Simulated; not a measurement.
## LiF (Fm-3m): F_i (8-fold void), q = −1

Wanted: the geometry of F_i (8-fold void) at charge −1 in LiF (Fm-3m), and the states that it brings. We take a cell of 54 host atoms with 1 F put in.

Program: an electronic-structure code. Level of theory: plane-wave PAW DFT, PBEsol and HSE06; relaxation and single points of a defect supercell at fixed charge in a uniform background. Results are calculated unless marked as measured.

Report form: the programs' logs are mostly left out.

## 1. The structure

The cell holds 55 atoms: 27 Li and 28 F. Cell: a = 8.499 Å, b = 8.499 Å, c = 8.499 Å, α = 60.0°, β = 60.0°, γ = 60.0°. It derives from LiF (space group Fm-3m). Nearest the centre at fractional (0.083, 0.750, 0.750): F55 at 0.00 Å, Li17 at 1.73 Å, F54 at 1.73 Å, F16 at 1.73 Å, F12 at 1.73 Å, Li5 at 1.73 Å, Li13 at 1.73 Å, Li35 at 1.73 Å. The cell carries charge −1.

Structure file:

```xyz
55
Lattice="0.0000 6.0099 6.0099 6.0099 0.0000 6.0099 6.0099 6.0099 0.0000" Properties=species:S:1:pos:R:3 pbc="T T T"
Li    0.0000    0.0000    0.0000
F     2.0033    2.0033    2.0033
Li    2.0033    2.0033    0.0000
F     4.0066    4.0066    2.0033
Li    4.0066    4.0066    0.0000
F     6.0099    6.0099    2.0033
Li    2.0033    0.0000    2.0033
F     4.0066    2.0033    4.0066
Li    4.0066    2.0033    2.0033
F     6.0099    4.0066    4.0066
Li    6.0099    4.0066    2.0033
F     8.0132    6.0099    4.0066
Li    4.0066    0.0000    4.0066
F     6.0099    2.0033    6.0099
Li    6.0099    2.0033    4.0066
F     8.0132    4.0066    6.0099
Li    8.0132    4.0066    4.0066
F    10.0165    6.0099    6.0099
Li    0.0000    2.0033    2.0033
F     2.0033    4.0066    4.0066
Li    2.0033    4.0066    2.0033
F     4.0066    6.0099    4.0066
Li    4.0066    6.0099    2.0033
F     6.0099    8.0132    4.0066
Li    2.0033    2.0033    4.0066
F     4.0066    4.0066    6.0099
Li    4.0066    4.0066    4.0066
F     6.0099    6.0099    6.0099
Li    6.0099    6.0099    4.0066
F     8.0132    8.0132    6.0099
Li    4.0066    2.0033    6.0099
F     6.0099    4.0066    8.0132
Li    6.0099    4.0066    6.0099
F     8.0132    6.0099    8.0132
Li    8.0132    6.0099    6.0099
F    10.0165    8.0132    8.0132
Li    0.0000    4.0066    4.0066
F     2.0033    6.0099    6.0099
Li    2.0033    6.0099    4.0066
F     4.0066    8.0132    6.0099
Li    4.0066    8.0132    4.0066
F     6.0099   10.0165    6.0099
Li    2.0033    4.0066    6.0099
F     4.0066    6.0099    8.0132
Li    4.0066    6.0099    6.0099
F     6.0099    8.0132    8.0132
Li    6.0099    8.0132    6.0099
F     8.0132   10.0165    8.0132
Li    4.0066    4.0066    8.0132
F     6.0099    6.0099   10.0165
Li    6.0099    6.0099    8.0132
F     8.0132    8.0132   10.0165
Li    8.0132    8.0132    8.0132
F    10.0165   10.0165   10.0165
F     9.0148    5.0082    5.0082
```

Screening for the image-charge correction: ε∞ = 2.09, ε0 = 9.46, from a response run on this crystal (DFPT, PBEsol) at that run's own cell.

The cell's shortest repeat is 8.5 Å.

## 2. Relaxation, PBEsol

Random displacements of about 0.05 Å break the site symmetry at the start, so that the relaxation can reach a distorted minimum if there is one. Forces are taken at one point at (¼, ¼, ¼). The cell holds 1 electron more than the neutral one, with a uniform background that keeps it neutral on the whole.

File qm1.relax/input.yaml:

```yaml
crystal:
  lattice:
    - [0.0, 2.00329385, 2.00329385]
    - [2.00329385, 0.0, 2.00329385]
    - [2.00329385, 2.00329385, 0.0]
  atoms:
    - { symbol: Li, position: [0.0, 0.0, 0.0] }
    - { symbol: F, position: [0.5, 0.5, 0.5] }
  supercell: [3, 3, 3]
  defects: [{ interstitial: { symbol: F, position: [0.083333, 0.75, 0.75] } }]
total_charge: -1
basis:
  ecutwfc: 420
  xc_grid: 2
hamiltonian:
  xc: pbesol
  pseudopotentials: { kind: paw, paw: { folder: soft_1 }, xc_functional: pbe }
kpoints:
  mp_grid: { grid: [1, 1, 1], shift: [0.25, 0.25, 0.25] }
scf:
  occupations: { method: fixed }
  max_iter: 100
output:
  forces: true
  charged_corrections:
    epsilon: 2.09
    static_epsilon: 9.46
    defect_position: [0.083333, 0.75, 0.75]
relax:
  f_tol: 0.02
  max_steps: 60
  random_displacement: { amplitude: 0.05, seed: 909 }
checkpoint:
  write: "../qm1.relax.run"
  compress: false
  write_wavefunctions: true
  write_every: 100000
```

Run with:

```bash
$ dft run input.yaml --threads 8 --pin off --max-ram 18841MiB --backend cpu --events-out ev --progress --plain --runs-dir out
```

It took 11 s on 8 threads of Arm Neoverse V2, shared host; peak memory 0.83 GiB.

Step by step:

```
step  energy less that of the first step (eV)  largest force component (eV/Å)
   1                                   0.0000                          7.9887
   2                                  -5.4644                          3.3595
   3                                  -7.8894                          0.8645
   4                                  -8.1396                          0.0353
   5                                  -8.1397                          0.0353
   6                                  -8.1402                          0.0094
```

The atoms that moved most (Å, from the sites as typed, ahead of the random displacement, the mean shift of all atoms taken out):

```
atom      dx      dy      dz  length
 F18   0.261   0.275   0.270   0.465
 F54   0.259  -0.277  -0.266   0.464
 F16  -0.266  -0.269   0.258   0.458
 F12  -0.251   0.274  -0.257   0.452
Li25  -0.027   0.029  -0.027   0.048
Li41   0.027  -0.028  -0.027   0.047
 Li3  -0.028  -0.023   0.028   0.046
Li31   0.025   0.024   0.027   0.044
```

The largest force component ends at 0.0094 eV/Å, within the tolerance of 0.02 eV/Å. The energy fell by 8.14 eV, counted from the randomly displaced start.

Neighbours of F55 at the end:

```
atom  distance (Å)
 Li5         1.750
Li13         1.751
Li35         1.753
Li17         1.753
 F54         2.192
 F16         2.194
 F18         2.195
 F12         2.196
```

## 3. Geometry, HSE06

A change of functional changes the forces, most of all where a carrier localises, so the structure is relaxed again under HSE06.

The sampling is now the zone centre alone.

File qm1.hrelax/input.yaml:

```yaml
crystal:
  checkpoint: "../qm1.relax.run"
  host: checkpoint
total_charge: -1
basis:
  ecutwfc: 420
  xc_grid: 2
hamiltonian:
  xc: hse06
  pseudopotentials: { kind: paw, paw: { folder: soft_1 } }
kpoints:
  mp_grid: { grid: [1, 1, 1] }
scf:
  occupations: { method: fixed }
  max_iter: 100
output:
  forces: true
  charged_corrections:
    epsilon: 2.09
    static_epsilon: 9.46
    defect_position: [0.083333, 0.75, 0.75]
relax:
  f_tol: 0.03
  max_steps: 40
  escape_saddle: false
checkpoint:
  read: "../qm1.relax.run"
  write: "../qm1.hrelax.run"
  compress: false
  write_wavefunctions: true
  write_every: 100000
```

Run time: 22 s. Hardware: 8 threads; peak memory 0.99 GiB; 2.6 min of CPU time.

Hardly anything moved in the relaxation; the energy changed by under 0.2 meV an atom.

The largest force component ends at 0.0267 eV/Å, within the tolerance of 0.03 eV/Å. The energy fell by 0.00 eV.

Neighbours of F55 at the end:

```
atom  distance (Å)
 Li5         1.749
Li13         1.750
Li35         1.751
Li17         1.752
 F54         2.194
 F18         2.195
 F16         2.197
 F12         2.199
```

## 4. Single point on the relaxed structure

This run also reports how far each state near the gap is spread.

File qm1.hyb/input.yaml:

```yaml
crystal:
  checkpoint: "../qm1.hrelax.run"
  host: checkpoint
total_charge: -1
basis:
  ecutwfc: 420
  xc_grid: 2
hamiltonian:
  xc: hse06
  pseudopotentials: { kind: paw, paw: { folder: soft_1 } }
kpoints:
  mp_grid: { grid: [1, 1, 1] }
scf:
  occupations: { method: fermi_dirac, width: 0.01 }
  max_iter: 100
output:
  forces: true
  charged_corrections:
    epsilon: 2.09
    static_epsilon: 9.46
    defect_position: [0.083333, 0.75, 0.75]
  eigenvalues: true
  eigenstates: { localisation: true }
  populations: true
checkpoint:
  read: "../qm1.hrelax.run"
  write: "../qm1.hyb.run"
  compress: false
  write_wavefunctions: false
  write_every: 100000
```

Run time: 13 s. Hardware: 8 threads; peak memory 1 GiB.

States next to the filling edge at the first k-point, on the run's own zero (eigenstates.tsv). The participation number counts the atoms that a state is spread over, of 55; bands count from 0.

```
spin  band  energy (eV)  occupation  participation  largest share on  share
both   133       -0.083        2.00            8.6               F18   0.20
both   134       -0.079        2.00            7.3               F54   0.20
both   135       -0.061        2.00            7.0               F18   0.23
both   136        1.247        2.00            3.6               F55   0.38
both   137        1.270        2.00            3.8               F55   0.38
both   138        1.293        2.00            3.9               F55   0.38
both   139       11.084        0.00           50.4               F46   0.03
both   140       12.540        0.00           39.2               F42   0.05
both   141       12.542        0.00           39.5               F44   0.05
both   142       12.548        0.00           38.4               F52   0.05
both   143       12.575        0.00           43.6               F46   0.06
```

Under HSE06 at the zone centre alone, the highest filled state is spread over 4 of 55 atoms, and the lowest empty one, 9.79 eV above it, is spread over 50 of 55 atoms.

Valence electrons by atom (Löwdin), nearest atoms first, with the excess over far atoms of the same element, which can also hold differences between inequivalent host sites (the log counts sites from 0):

```
atom  distance from the centre (Å)  electrons  excess
 F55                          0.02      7.773   0.028
Li17                          1.74      2.206  -0.005
Li35                          1.74      2.206  -0.005
Li13                          1.76      2.206  -0.005
 Li5                          1.76      2.206  -0.005
 F12                          2.19      7.757   0.011
 F16                          2.19      7.757   0.011
 F54                          2.20      7.757   0.011
```

## 5. Single point

The energy is taken again at one point at (¼, ¼, ¼), on the same structure.

The sampling is now one point at (¼, ¼, ¼).

qm1.hybq/input.yaml, as its differences from qm1.hyb/input.yaml of step 4:

```diff
@@ -11,3 +11,3 @@
 kpoints:
-  mp_grid: { grid: [1, 1, 1] }
+  mp_grid: { grid: [1, 1, 1], shift: [0.25, 0.25, 0.25] }
 scf:
@@ -22,7 +22,5 @@
   eigenvalues: true
-  eigenstates: { localisation: true }
-  populations: true
 checkpoint:
   read: "../qm1.hrelax.run"
-  write: "../qm1.hyb.run"
+  write: "../qm1.hybq.run"
   compress: false
```

Elapsed: 28 s, on 8 threads; peak memory 1.2 GiB.

Under HSE06 at one point at (¼, ¼, ¼) the largest force component on this structure is 0.02 eV/Å. Filled and empty levels lie 9.98 eV apart.

## 6. A run that was set up wrongly

The same state is set up once more, with less care.

File qm1.relax.try0/input.yaml:

```yaml
crystal:
  lattice:
    - [0.0, 6.00988155, 6.00988155]
    - [6.00988155, 0.0, 6.00988155]
    - [6.00988155, 6.00988155, 0.0]
  atoms:
    - { symbol: Li, position: [0.003131, 0.001108, 0.001791] }
    - { symbol: F, position: [0.164075, 0.169262, 0.170113] }
[... 2 atom lines left out ...]
    - { symbol: Li, position: [-0.002201, 0.003999, 0.665854] }
[... 4 atom lines left out ...]
    - { symbol: F, position: [0.166594, 0.499673, 0.500407] }
[... 1 atom line left out ...]
    - { symbol: F, position: [0.188789, 0.435378, 0.85748] }
    - { symbol: Li, position: [0.00133, 0.66358, 0.003333] }
[... 2 atom lines left out ...]
    - { symbol: F, position: [0.187794, 0.8555, 0.434828] }
    - { symbol: Li, position: [-0.00278, 0.669555, 0.665657] }
    - { symbol: F, position: [0.190179, 0.854956, 0.856268] }
[... 9 atom lines left out ...]
    - { symbol: F, position: [0.501103, 0.499633, 0.500304] }
[... 6 atom lines left out ...]
    - { symbol: Li, position: [0.33477, 0.666047, 0.668609] }
[... 12 atom lines left out ...]
    - { symbol: F, position: [0.832622, 0.499655, 0.834294] }
[... 5 atom lines left out ...]
    - { symbol: F, position: [0.766433, 0.856205, 0.854763] }
    - { symbol: F, position: [0.082229, 0.751863, 0.750997] }
  host:
    repeats: [3, 3, 3]
    atoms:
      - { symbol: Li, position: [0.0, 0.0, 0.0] }
      - { symbol: F, position: [0.5, 0.5, 0.5] }
total_charge: -1
basis:
  ecutwfc: 420
  xc_grid: 2
hamiltonian:
  xc: pbesol
  hubbard: { sites: [{ species: F, l: f, u_eff: 4.0 }] }
  pseudopotentials: { kind: paw, paw: { folder: soft_1 }, xc_functional: pbe }
kpoints:
  mp_grid: { grid: [1, 1, 1], shift: [0.25, 0.25, 0.25] }
scf:
  occupations: { method: fixed }
  max_iter: 100
output:
  forces: true
  charged_corrections:
    epsilon: 2.09
    static_epsilon: 9.46
    defect_position: [0.083333, 0.75, 0.75]
  eigenvalues: true
```

Elapsed: 0.07 s, on 8 threads; peak memory 0.061 GiB.

The input was rejected at the start.

The program's message: “Error: inconsistent input (hamiltonian.hubbard.sites[].l, hamiltonian.hubbard.sites[].shell): the file of F doesn't list 4f, and it can't be added: PBE doesn't bind the shell 4f of the free atom, whos …”

The fault put into the input: a U on a shell that isn't there.

What was changed: hamiltonian.hubbard = {"sites": [{"species": "F", "l": "f", "u_eff": 4.0}]}.

From the caveats of place-levels on the HSE06 run of this state at one point at (¼, ¼, ¼), each cut to its opening words:

- charge −1: how wide its charge is, is not read beside other atoms or cores, and a band state would take no correction
- charge −1: its alignment with the host at atomic sites is doubtful: the mean over the far sites moves by +0.2411 eV from their farther parts to their nearer, more than [...]

## 7. What came out

```
charge                                                                 : −1
total moment                                                           : none, the run has no spin polarisation
energy gained in the first finished relaxation of this state as set up : 8.14 eV, from the start as set up
largest displacement from the places given at the start (HSE06)        : 0.47 Å, counted against the far atoms
neighbours of F55 (HSE06)                                              : Li 1.75, Li 1.75, Li 1.75, Li 1.75, F 2.19, F 2.20, F 2.20, F 2.20 Å
correction by place-levels, image charge and alignment (HSE06)         : 0.20 eV
highest filled state at the first k-point                              : spread over 4 of 55 atoms
lowest empty state at the first k-point                                : 9.79 eV above it, spread over 50 of 55 atoms
```

**Reading.** At charge −1 the cell relaxes by 8.14 eV from its start (a figure that depends in part on that start) in its first finished relaxation; after the last one (HSE06) atoms stand up to 0.47 Å from the places given at the start; at the first k-point the highest filled state is spread over 4 of 55 atoms and the lowest empty one lies 9.79 eV above it. place-levels (HSE06) holds charge −1 at 0 μB, and puts (0/−1) at 3.83 eV above the valence top, with a gap of 11.55 eV. The energy fell by 8.140 eV from the randomly displaced start; against the sites as typed, F18 ends farthest off, by 0.46 Å, once the mean shift is taken out. Keep in mind: one k-point off the zone centre stands for the whole zone; the images are only 8.5 Å apart.

[Logs are printed without paths, hosts, clocks, repeated set-up lines and the standing remarks that a program may print on its own settings, such as how far it seeks lower states.]

[Hosts, paths, dates, database ids (printed as entryN), source tags and the programs' standing remarks are cut or masked in the printed files.]

[A defect's name tells the site on which it was built; relaxed atoms can leave that site.]

[For some hosts the program warned that the k-mesh of the response run may be too coarse for force constants and the static dielectric constant; such warnings are not shown here.]
